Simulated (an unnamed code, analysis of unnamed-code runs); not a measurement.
# Capture and optical transitions at V_S (site 2) in Li9S3N (Pm-3m) (+1/0), part 2 of 2

How strongly does a change of charge at V_S (site 2) couple to the lattice of Li9S3N (Pm-3m)? We take a cell of 78 host atoms with 1 S taken out, with the states relaxed beforehand.

unnamed code; plane-wave PAW DFT, PBEsol; two charge states of a defect supercell on the line between their minima, with what follows for optical transitions and capture.

So far. Step 4 (Configuration-coordinate diagram): ΔQ = 1.127 amu½ Å, ΔR = 0.385 Å, so the mode's mass is 8.6 amu. Step 7 (The coupling): The largest couplings of the defect level to single states of the window: c2 (+1.52 eV) 0.14, c6 (+2.75 eV) 0.054, c3 (+2.00 eV) 0.038, c4 (+2.30 eV) 9.1e-4, v5 (-1.19 eV) 3.5e-4.

## Step 8: Masses of the carriers

A charged centre draws or repels the carrier, by a factor that depends on its mass.

masses/input.yaml

```yaml
crystal:
  lattice:
    - [5.4547280184, 0.0, 0.0]
    - [0.0, 5.4547280184, 0.0]
    - [0.0, 0.0, 5.4547280184]
  atoms:
    - { symbol: Li, position: [0.7830372633, 0.2169627367, 0.7830372633] }
    - { symbol: Li, position: [0.2169627367, 0.2169627367, 0.2169627367] }
    - { symbol: Li, position: [0.7830372633, 0.7830372633, 0.7830372633] }
    - { symbol: Li, position: [0.2169627367, 0.7830372633, 0.2169627367] }
    - { symbol: Li, position: [0.7830372633, 0.2169627367, 0.2169627367] }
    - { symbol: Li, position: [0.7830372633, 0.7830372633, 0.2169627367] }
    - { symbol: Li, position: [0.5, 0.5, 0.5] }
    - { symbol: Li, position: [0.2169627367, 0.7830372633, 0.7830372633] }
    - { symbol: Li, position: [0.2169627367, 0.2169627367, 0.7830372633] }
    - { symbol: S, position: [0.5, 0.5, 0.0] }
    - { symbol: S, position: [0.0, 0.5, 0.5] }
    - { symbol: S, position: [0.5, 0.0, 0.5] }
    - { symbol: "N", position: [0.0, 0.0, 0.0] }
basis:
  ecutwfc: 420
  xc_grid: 2
hamiltonian:
  xc: pbesol
kpoints:
  mp_grid: { grid: [5, 5, 5] }
scf:
  occupations: { method: fixed }
  n_extra_bands: 6
  self_checks: high
output:
  eigenstates:
    kpoints:
      - [0.0, 0.0, 0.0]
      - [0.02604441, 0.0, 0.0]
      - [-0.02604441, 0.0, 0.0]
      - [0.0, 0.02604441, 0.0]
      - [0.0, -0.02604441, 0.0]
      - [0.0, 0.0, 0.02604441]
      - [0.0, 0.0, -0.02604441]
      - [0.0, 0.0, 0.0]
      - [0.02604441, 0.0, 0.0]
      - [-0.02604441, 0.0, 0.0]
      - [0.0, 0.02604441, 0.0]
      - [0.0, -0.02604441, 0.0]
      - [0.0, 0.0, 0.02604441]
      - [0.0, 0.0, -0.02604441]
checkpoint:
  read: "../edges.run"
```

Launch:

```bash
$ dft run input.yaml --threads 4 --pin off --max-ram 7536MiB --backend cpu --events-out ev --progress --plain --runs-dir out
```

The job ended after 1.1 s (4 threads of Intel Xeon Platinum 8488C (Sapphire Rapids), shared host; peak memory 0.6 GiB).

Second differences of the edge levels at 0.03 Å⁻¹, averaged as inverse masses over directions and degenerate bands, give 0.37 mₑ for electrons and 0.96 mₑ for holes (no spin–orbit coupling). They enter the Sommerfeld factor and the thermal velocity alone.

## Step 9: Capture of an electron, charge +1 to 0

The curves, the energy released (gap less level) and the coupling give the rate of capture by emission of many phonons. The lines are broadened by 0.8 of the final state's quantum from a parabola through all points (the command fits its own curves, starred points included); the degeneracy counts equivalent final structures from the two point groups; the ions beyond the cell enter as one more mode, at the host's longitudinal optical energy from its linear-response run.

cc1.electron.yaml

```yaml
curves:
  runs:
    initial: [cc1.qp1_M1.lm0.6.run, cc1.qp1_M1.lm0.3.run, cc1.qp1_M1.l0.run, cc1.qp1_M1.l0.33.run, cc1.qp1_M1.l0.67.run, cc1.qp1_M1.l1.run, cc1.qp1_M1.l1.3.run, cc1.qp1_M1.l1.6.run]
    final: [cc1.q0.lm0.6.run, cc1.q0.lm0.3.run, cc1.q0.l0.run, cc1.q0.l0.33.run, cc1.q0.l0.67.run, cc1.q0.l1.run, cc1.q0.l1.3.run, cc1.q0.l1.6.run]
    polar_host:
      electronic_epsilon: 4.54
      static_epsilon: 11.18
      phonon_energy: "54.8 meV"
energy_released: "1.066 eV"
coupling: 0.000226
coupling_at: final
degeneracy: 1
carrier:
  effective_mass: 0.367
  charge_ratio: -1
  epsilon: 11.18
temperatures: [100, 200, 250, 300, 500, 600]
broadening: "29.6 meV"
```

Launch:

```bash
$ dft capture-carriers cc1.electron.yaml
```

The job ended after 0.43 s (4 threads).

## Step 10: Capture of a hole, charge 0 to +1

The curves, the energy released (the level) and the coupling give the rate of capture by emission of many phonons. The lines are broadened by 0.8 of the final state's quantum from a parabola through all points (the command fits its own curves, starred points included); the degeneracy counts equivalent final structures from the two point groups; the ions beyond the cell enter as one more mode, at the host's longitudinal optical energy from its linear-response run.

cc1.hole.yaml

```yaml
curves:
  runs:
    initial: [cc1.q0.lm0.6.run, cc1.q0.lm0.3.run, cc1.q0.l0.run, cc1.q0.l0.33.run, cc1.q0.l0.67.run, cc1.q0.l1.run, cc1.q0.l1.3.run, cc1.q0.l1.6.run]
    final: [cc1.qp1_M1.lm0.6.run, cc1.qp1_M1.lm0.3.run, cc1.qp1_M1.l0.run, cc1.qp1_M1.l0.33.run, cc1.qp1_M1.l0.67.run, cc1.qp1_M1.l1.run, cc1.qp1_M1.l1.3.run, cc1.qp1_M1.l1.6.run]
    polar_host:
      electronic_epsilon: 4.54
      static_epsilon: 11.18
      phonon_energy: "54.8 meV"
energy_released: "1.288 eV"
coupling: 0.000145
coupling_at: initial
degeneracy: 1
carrier:
  effective_mass: 0.964
  charge_ratio: 0
  epsilon: 11.18
temperatures: [150, 300, 350, 400, 600, 700]
broadening: "33.2 meV"
```

Launch:

```bash
$ dft capture-carriers cc1.hole.yaml
```

Wall time 0.52 s (4 threads).

With curves fitted to degree 4 the command refused:

```text
Error: invalid value for `curves`: the initial curve: the fitted polynomial of degree 4 falls without bound. Take an even degree from 2, another one if this is even, or add points further out
```

## Step 11: Summary of results

```json
{
 "level (plus 1/0) above the valence top": "1.29 eV",
 "ΔQ": "1.13 amu½ Å",
 "relaxation energy of charge plus 1": "0.26 eV",
 "relaxation energy of charge 0": "0.21 eV",
 "effective phonon of charge 0": "37 meV",
 "Huang–Rhys factor of charge 0": "5.8",
 "vertical level, plus 1 to 0": "1.55 eV above the valence top",
 "vertical level, 0 to plus 1": "0.59 eV above the valence top",
 "coupling to the filled band states v2 v3 v4": "1.5e-4 eV amu⁻½ Å⁻¹",
 "coupling to the empty band states c1": "2.3e-4 eV amu⁻½ Å⁻¹"
}
```

What this shows: A change of charge +1/0 moves the atoms by ΔQ = 1.13 amu½ Å and the cell's lattice takes up 0.26 eV (charge +1) and 0.21 eV (charge 0). From the lower to the upper state's minimum the largest moves are 0.10 to 0.12 Å, by 8 Li atoms, 2.5 Å from the defect's centre. From the cell's curves alone, an electron falling from the conduction bottom emits at 0.85 eV, and lifting it back takes 1.33 eV. For +1 to 0, the corrected one-particle levels (1.25 and 1.93 eV) miss the vertical level from total energies (1.55 eV) by up to 0.38 eV; PBEsol's curvature in the occupation and the error of the finite-size corrections both go into that miss. For 0 to +1, the corrected one-particle levels (1.08 and 0.24 eV) miss the vertical level from total energies (0.59 eV) by up to 0.49 eV; PBEsol's curvature in the occupation and the error of the finite-size corrections both go into that miss. At the zone centre alone the level lies at 1.09 eV, against 1.29 eV on the finer mesh; the vertical levels belong to the first, so they are off by about as much. Along this line the defect level barely couples to the empty band states taken, so the printed electron coefficient (1.1e-13 cm³/s at 300 K) isn't taken as a result: other states of the band, or modes off this line, can couple more. Along this line the defect level barely couples to the filled band states taken, so the printed hole coefficient (5.6e-16 cm³/s at 300 K) isn't taken as a result: other states of the band, or modes off this line, can couple more. One coordinate stands for all modes. Where the curves cross high up or not at all, a rate falls steeply with the energy released, so the functional's gap error can move it by orders of magnitude. Ions beyond the cell can't answer the change of charge, so relaxation energies and S on the line, which come from uncorrected cell energies, are too small in ionic hosts, in small cells by a factor that can pass two. The runs told in this session's steps took 3.7 min of wall time together, on 4 threads. Limits: sampling at the zone centre alone can move energies of charged and open-shell states by tenths of an eV or more in cells of this size; the images are only 7.7 Å apart; PBEsol makes the gap too small and tends to spread out bound carriers.

[Logs are printed without paths, hosts, clocks, repeated set-up lines and the standing remarks that a program may print on its own settings, such as how far it seeks lower states.]

[Hosts, paths, dates, database ids (printed as entryN), source tags and the programs' standing remarks are cut or masked in the printed files.]

[For some hosts the program warned that the k-mesh of the response run may be too coarse for force constants and the static dielectric constant; such warnings are not shown here.]
